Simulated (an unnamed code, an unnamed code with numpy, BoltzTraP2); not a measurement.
**RbBr: polar coupling, polarons and model mobilities**

Aim: how strongly do carriers in RbBr couple to the lattice, and what mobility can be expected? The cell was relaxed beforehand at this level; its volume lies 11.1 % under that of the starting entry.

Method: DFT LDA, scalar-relativistic, plane waves, PAW, in the unnamed code.

Report form: the programs' logs are mostly left out.

### Step 1. Set-up

Symmetry: Pm-3m, No. 221, cubic system. The conventional cell has a = 3.968 Å, b = 3.968 Å, c = 3.968 Å, α = 90.00°, β = 90.00°, γ = 90.00°. Nearest to Rb lie 8 Br at 3.44 Å. Nearest to Br lie 8 Rb at 3.44 Å. Farther neighbours and most contacts between anions are not listed.

Structure file:

```cif
data_structure
_symmetry_space_group_name_H-M 'P 1'
_symmetry_Int_Tables_number 1
_cell_length_a 3.9675
_cell_length_b 3.9675
_cell_length_c 3.9675
_cell_angle_alpha 90.000
_cell_angle_beta 90.000
_cell_angle_gamma 90.000
_cell_volume 62.45
loop_
_atom_site_label
_atom_site_type_symbol
_atom_site_fract_x
_atom_site_fract_y
_atom_site_fract_z
_atom_site_occupancy
Rb1 Rb 0.00000 0.00000 0.00000 1
Br2 Br 0.50000 0.50000 0.50000 1
```

### Step 2. Tight relaxation

The runs that follow take small differences, which need a base closer to rest than an ordinary relaxation gives.

File input.yaml:

```yaml
crystal:
  lattice:
    - [3.9675089043, 0.0, 0.0]
    - [0.0, 3.9675089043, 0.0]
    - [0.0, 0.0, 3.9675089043]
  atoms:
    - { symbol: Rb, position: [0.0, 0.0, 0.0] }
    - { symbol: Br, position: [0.5, 0.5, 0.5] }
kpoints:
  mp_grid: { grid: [6, 6, 6] }
hamiltonian:
  xc: lda
scf:
  occupations: { method: fixed }
output:
  forces: true
  stress: true
  eigenvalues: true
relax:
  adjacent_minimum: "off"
  f_tol: 0.001
  max_steps: 60
  cell: { stress_tol: 0.01 }
```

Launch:

```console
> dft run input.yaml --threads 2 --pin off --max-ram 5120MiB --backend cpu --events-out ev --progress --plain --runs-dir out
```

Elapsed: 1.1 s, on 2 threads of Arm Neoverse V2, shared host; peak memory 0.28 GiB.

Little changed from the start: no atom moved by 0.005 Å and no cell edge by 0.1 %.

Numbers from this step:

- free energy: -5868.1273 eV
- pressure: -0.002774 GPa
- energy per atom: -2934.0636 eV
- volume per atom: 31.23 Å³
- VBM k: 0, -0.5, -0.5
- CBM k: 0, 0, 0
- gap on the ground-state mesh: 4.112 eV
- direct gap on the ground-state mesh: 4.266 eV

### Step 3. Curvature at the band edges

The curvature is taken from levels at small steps around each extremum, in 13 directions and at two step lengths.

input.yaml, the sections that differ from step 2:

```yaml
scf:
  occupations: { method: gaussian, width: 0.01 }
  n_extra_bands: 8
output:
  eigenvalues: true
  eigenstates:
    kpoints:
      - [0.0, 0.0, 0.0]
      - [0.005051589, 0.0, 0.0]
      - [0.0, 0.005051589, 0.0]
      - [0.0, 0.0, 0.005051589]
      - [0.003572013, 0.003572013, 0.0]
      - [0.003572013, -0.003572013, 0.0]
      - [0.003572013, 0.0, 0.003572013]
      - [0.003572013, 0.0, -0.003572013]
      [... 204 more points cut here ...]
checkpoint:
  read: start.run
  write: ck
  compress: false
  write_wavefunctions: false
  write_every: 100000
# crystal, kpoints, hamiltonian: as in step 2
# relax: removed
```

Wall time 3.6 s (2 threads); peak memory 0.34 GiB; 7.1 s of CPU time.

Numbers from this step:

| Item | Value |
| --- | --- |
| gap | 4.112 eV |
| least direct gap at the extrema | 4.266 eV |

Principal masses from central differences at 0.008 and 0.03 1/Å; none where several bands meet, where no mass tensor could be fitted or where the gap at the point is too small for a parabola. Band extrema:

| band | point | k1 | k2 | k3 | valleys in the zone | degeneracy | E - E_VBM (eV) | direct gap there (eV) | m1 (m_e) | m2 (m_e) | m3 (m_e) | DOS mass of one valley (m_e) | conductivity mass (m_e) | non-parabolicity (1/eV) |
| --- | --- | --- | --- | --- | --- | --- | --- | --- | --- | --- | --- | --- | --- | --- |
| conduction | Γ | 0 | 0 | 0 | 1 | 1 | 4.112 | 4.266 | 0.285 | 0.285 | 0.285 | 0.285 | 0.285 | - |
| conduction | M | 0 | -0.5 | -0.5 | 3 | 1 | 5.025 | 5.025 | 0.412 | 0.5 | 0.5 | 0.469 | 0.467 | - |
| valence | M | 0 | -0.5 | -0.5 | 3 | 1 | 0 | 5.025 | 0.405 | 2.91 | 2.91 | 1.51 | 0.95 | - |
| valence | Γ | 0 | 0 | 0 | 1 | 3 | -0.1545 | 4.266 | - | - | - | - | - | - |

The refined gap is 4.112 eV, within a few meV of the value on the ground-state mesh.

### Step 4. Deformation potentials

Levels of different cells share no zero. Differences between bands need none; single edges are taken against the potential at the nuclei and a deep semicore band.

This step: DFT LDA, scalar-relativistic, plane waves, PAW (unnamed code with numpy post-processing).

Numbers from this step:

| Item | Value |
| --- | --- |
| bulk modulus | 22.6 GPa |
| conduction volume potential | -3.069 eV, from the deepest semicore band |
| valence volume potential | 1.107 eV, from the deepest semicore band |
| C11 | 44.5 GPa |
| C12 | 11.7 GPa |
| C44 | 11.1 GPa |
| volume deformation potential of the gap | -4.176 eV, dE_gap/dlnV |
| pressure coefficient of the gap | 184.5 meV/GPa |

Central differences at +-0.005; hydro per unit volume strain; trig: xy = yz = xz; mean over a degenerate set; potential at the nuclei: smooth potential under a Gaussian of 0.2 Å, mean over atoms; neither reference gives absolute potentials. Deformation, by row:

| strain | band | point | kx (Å⁻¹) | ky (Å⁻¹) | kz (Å⁻¹) | dE/d(strain), from the electrostatic potential at the nuclei (eV) | the same from the deepest semicore band (eV) | lowest branch less the mean (eV) | highest branch less the mean (eV) |
| --- | --- | --- | --- | --- | --- | --- | --- | --- | --- |
| hydro | conduction | Γ | 0 | 0 | 0 | -3.792 | -3.069 | - | - |
| hydro | valence | M | 0 | -0.792 | -0.792 | 0.384 | 1.107 | - | - |
| zz | conduction | Γ | 0 | 0 | 0 | -3.793 | -3.067 | - | - |
| zz | valence | M | 0 | -0.792 | -0.792 | 2.07 | 2.796 | - | - |
| zz | valence | M | -0.792 | -0.792 | 0 | -2.996 | -2.27 | - | - |
| trig | conduction | Γ | 0 | 0 | 0 | 0.007 | 0.008 | - | - |
| trig | valence | M | 0 | -0.792 | -0.792 | -0.004 | -0.003 | - | - |

One per cent more volume, by uniform scaling, moves the gap of 4.11 eV by -42 meV.

### Step 5. Zone-centre phonons and dielectric response

The response to fields and displacements at Γ gives ε∞, the Born charges and the optical modes.

This step: DFT LDA, scalar-relativistic, plane waves, PAW (unnamed code).

input.yaml, the sections that differ from step 3:

```yaml
scf:
  occupations: { method: fixed }
output:
  eigenvalues: true
phonons:
  method: dfpt
  dielectric: true
  rigid_motions: translations
# crystal, kpoints, hamiltonian: as in step 3
# checkpoint: removed
```

Wall time 7.8 s (2 threads); peak memory 0.41 GiB; 15 s of CPU time.

Numbers from this step:

```yaml
gamma_frequencies: 0, 0, 0, 88.59, 88.59, 88.59 cm⁻¹ (negative: imaginary), no LO-TO term
point_group: m-3m
```

ε∞:

```
3.17 0.00 0.00
0.00 3.17 0.00
0.00 0.00 3.17
```

ε₀ (ions relaxed, fixed cell):

```
6.82 0.00 0.00
0.00 6.82 0.00
0.00 0.00 6.82
```

Born charge (rows field, columns displacement) (e), principal values of the symmetric part by kind of site:

| atom | atoms with these values | low | middle | high | mean |
| --- | --- | --- | --- | --- | --- |
| Rb1 | 1 | 1.23 | 1.23 | 1.23 | 1.23 |
| Br2 | 1 | -1.23 | -1.23 | -1.23 | -1.23 |

In full for Rb1:

```
1.23 0.00 0.00
0.00 1.23 0.00
0.00 0.00 1.23
```

Transverse modes. Infrared lines, with heights relative to the strongest:

| position (cm⁻¹) | label | IR intensity ((D/A)^2/amu), degenerate modes summed, relative |
| --- | --- | --- |
| 89 | T1u | 100 |

No LO-TO term; unit eigenvectors of the mass-weighted matrix. Modes at Γ, with each element's share of the kinetic energy:

```
mode  frequency (cm⁻¹)  symmetry  Rb %  Br %
   1               0.0       T1u    52    48
   2               0.0       T1u    52    48
   3               0.0       T1u    52    48
   4              88.6       T1u    48    52
   5              88.6       T1u    48    52
   6              88.6       T1u    48    52
```

Displacements in mode 6 (88.6 cm⁻¹), the largest set to 1:
```
Rb1  0.00  0.00 -0.93
Br2  0.00  0.00  1.00
```

The ions raise the dielectric constant from 3.17 to 6.82, as means over the axes. At Γ itself the modes leave out the LO-TO term; with it the longitudinal polar modes lie above their transverse partners.

### Step 6. Polaron and mobility models

The masses and dielectric data now enter closed formulas: Feynman's polaron for polar coupling, and, with the potentials and the stiffness, relaxation times for acoustic, polar and impurity scattering.

This step: DFT LDA, scalar-relativistic, plane waves, PAW (unnamed code with numpy post-processing).

This step gave:

```
electron hydrogenic level : 83.2 meV, effective-mass donor or acceptor, conductivity mass and static constant
electron bohr radius      : 12.7 Å
```

Parabolic valleys; elastic rates added, polar scattering with in-scattering (Rode's ladder). Electrons at 300 K, model:

```
n = N_ionised (cm^-3)  mobility (cm²/Vs)  |S| (uV/K)  conductivity (S/cm)  power factor (uW/cm K²)
              1.00e15               58.2         944              0.00932                  0.00831
              1.00e16               57.8         747               0.0927                   0.0517
              1.00e17               56.2         552                  0.9                    0.274
              1.00e18               52.6         361                 8.42                      1.1
              1.00e19               53.1         176                 85.1                     2.64
              1.00e20               58.3          52                  934                     2.57
```

Isotropic Froehlich model, one effective LO mode; binding, v, w, mass and radius near 0 K, while the mobility takes v and w at 300 K. Polarons, by row:

```csv
carrier,Froehlich alpha,alpha hw (meV),Feynman binding energy (meV),v,w,model mass v²/w² (band masses),radius (Å),Hellwarth mobility at 300 K (cm²/Vs)
electron,2.63,42.3,44.2,3.31,2.57,1.66,43.6,37.5
hole,6.04,97.5,110,4.75,1.8,6.93,10.8,2.45
```

300 K, model. Table of mobility, electron, mobility by carriers:

| carriers (cm^-3) | mobility, electron, mobility (cm²/Vs) |
| --- | --- |
| 1.0e15 | 58.2 |
| 1.0e16 | 57.8 |
| 1.0e17 | 56.2 |
| 1.0e18 | 52.6 |
| 1.0e19 | 53.1 |
| 1.0e20 | 58.3 |

Models at n = N_ionised = 1e16 cm^-3; no intervalley or optical deformation scattering. Table of electron mobility by temperature; values in cm²/Vs:

```
temperature (K)  Hellwarth polaron  acoustic  polar optical  impurity  total
            100               88.8     31200            246      6210    213
            150               57.9     17000            117      9690    110
            200               46.9     11100           82.3     13500   79.8
            300               37.5      6020             59     21800   57.8
            400               32.8      3910           49.5     30900   48.4
            500               29.8      2800           43.8     40800   42.8
            700                 26      1690           36.9     62200   35.7
```

Models at n = N_ionised = 1e16 cm^-3; no intervalley or optical deformation scattering. Table of hole mobility, Hellwarth polaron by temperature:

```csv
temperature (K),"hole mobility, Hellwarth polaron (cm²/Vs)"
100,4.2
150,2.9
200,2.6
300,2.45
400,2.39
500,2.33
700,2.23
```

Formulas: α = (e²/4πε₀ħ)(1/ε∞ − 1/ε₀)√(m/2ħω) with the density-of-states mass of one valley; Feynman's variational v and w at temperature (Ōsaka), with Hellwarth's mobility on the conductivity mass; acoustic rate ∝ D² kT g(E)/C; Brooks–Herring impurities; elastic rates added at each energy, and the polar term solved with its in-scattering on Rode's ladder of energies E ± ħω; hydrogenic level 13.6 eV · m/ε₀² on the conductivity mass. The relaxation-time rows were computed again from the same inputs, since a first pass had left out the in-scattering and read low.

The models took:

| Item | Value |
| --- | --- |
| masses from | DFT LDA, scalar-relativistic, plane waves, PAW  |
| coupling from | DFT LDA, scalar-relativistic, plane waves, PAW  |
| high-frequency dielectric tensor | 3.165  |
| static dielectric tensor | 6.823  |
| LO energy | 16.13 meV, effective (Hellwarth-Biaggio B) |
| longitudinal modulus | 40.3 GPa |
| potential reference | deepest semicore band  |
| electron DOS mass | 0.285 m_e, one valley and band |
| electron conductivity mass | 0.285 m_e |
| electron valleys or bands | 1  |
| electron deformation potential | 3.07 eV (0.5 at least) |
| hole DOS mass | 1.51 m_e, one valley and band |
| hole conductivity mass | 0.95 m_e |
| hole valleys or bands | 3  |

### Step 7. Summary of results

```yaml
electron_polaron: α = 2.63, binding 44.2 meV, Hellwarth mobility (polar modes) 37.5 cm²/Vs at 300 K
hole_polaron: α = 6.04, binding 110 meV, Hellwarth mobility (polar modes) 2.45 cm²/Vs at 300 K
electron_mobility_model_300_k_1e17_cm_minus3: 56.2 cm²/Vs
electron_hydrogenic_level: 83.2 meV, effective-mass donor or acceptor, conductivity mass and static constant
electron_bohr_radius: 12.7 Å
```

The relaxation-time mobilities include in-scattering, computed again from the inputs after a first pass without it. The electron couples with intermediate strength, and forms a large polaron of raised mass. The hole couples strongly (α over 6): the continuum model fails near the lattice spacing, and a small polaron is likely. No relaxation-time mobility is given for the hole: its polar coupling is too strong for a scattering picture. The continuum model cannot tell whether a carrier traps itself on a few atoms, as holes do in many halides and oxides. Two models stand side by side: the polaron model dresses the carrier and counts polar modes alone, while the relaxation-time model keeps the bare mass and adds acoustic and impurity scattering, so their mobilities need not agree. Hellwarth's formula also reads low where kT is well under the phonon energy, by about 3kT/2ħω. For electrons at 300 K and 1e16 cm⁻³ the polar optical scattering limits the model's mobility. These are closed-form models on parabolic, isotropic bands, good for trends. They leave out intervalley, optical deformation and piezoelectric scattering, so where polar coupling is weak the mobilities can be several times too high, for holes up to ten times. Semilocal functionals usually give gaps that are too small, and light masses that are too light along with them. Spin–orbit coupling is left out, which can shift and split bands of the heavier elements.

[Launcher and loader lines and one remark on files are left out of these logs.]

[Logs are printed without paths, hosts, clocks, repeated set-up lines and the standing remarks that a program may print on its own settings, such as how far it seeks lower states.]

[Hosts, paths, dates, database ids (printed as entryN), source tags and the programs' standing remarks are cut or masked in the printed files.]
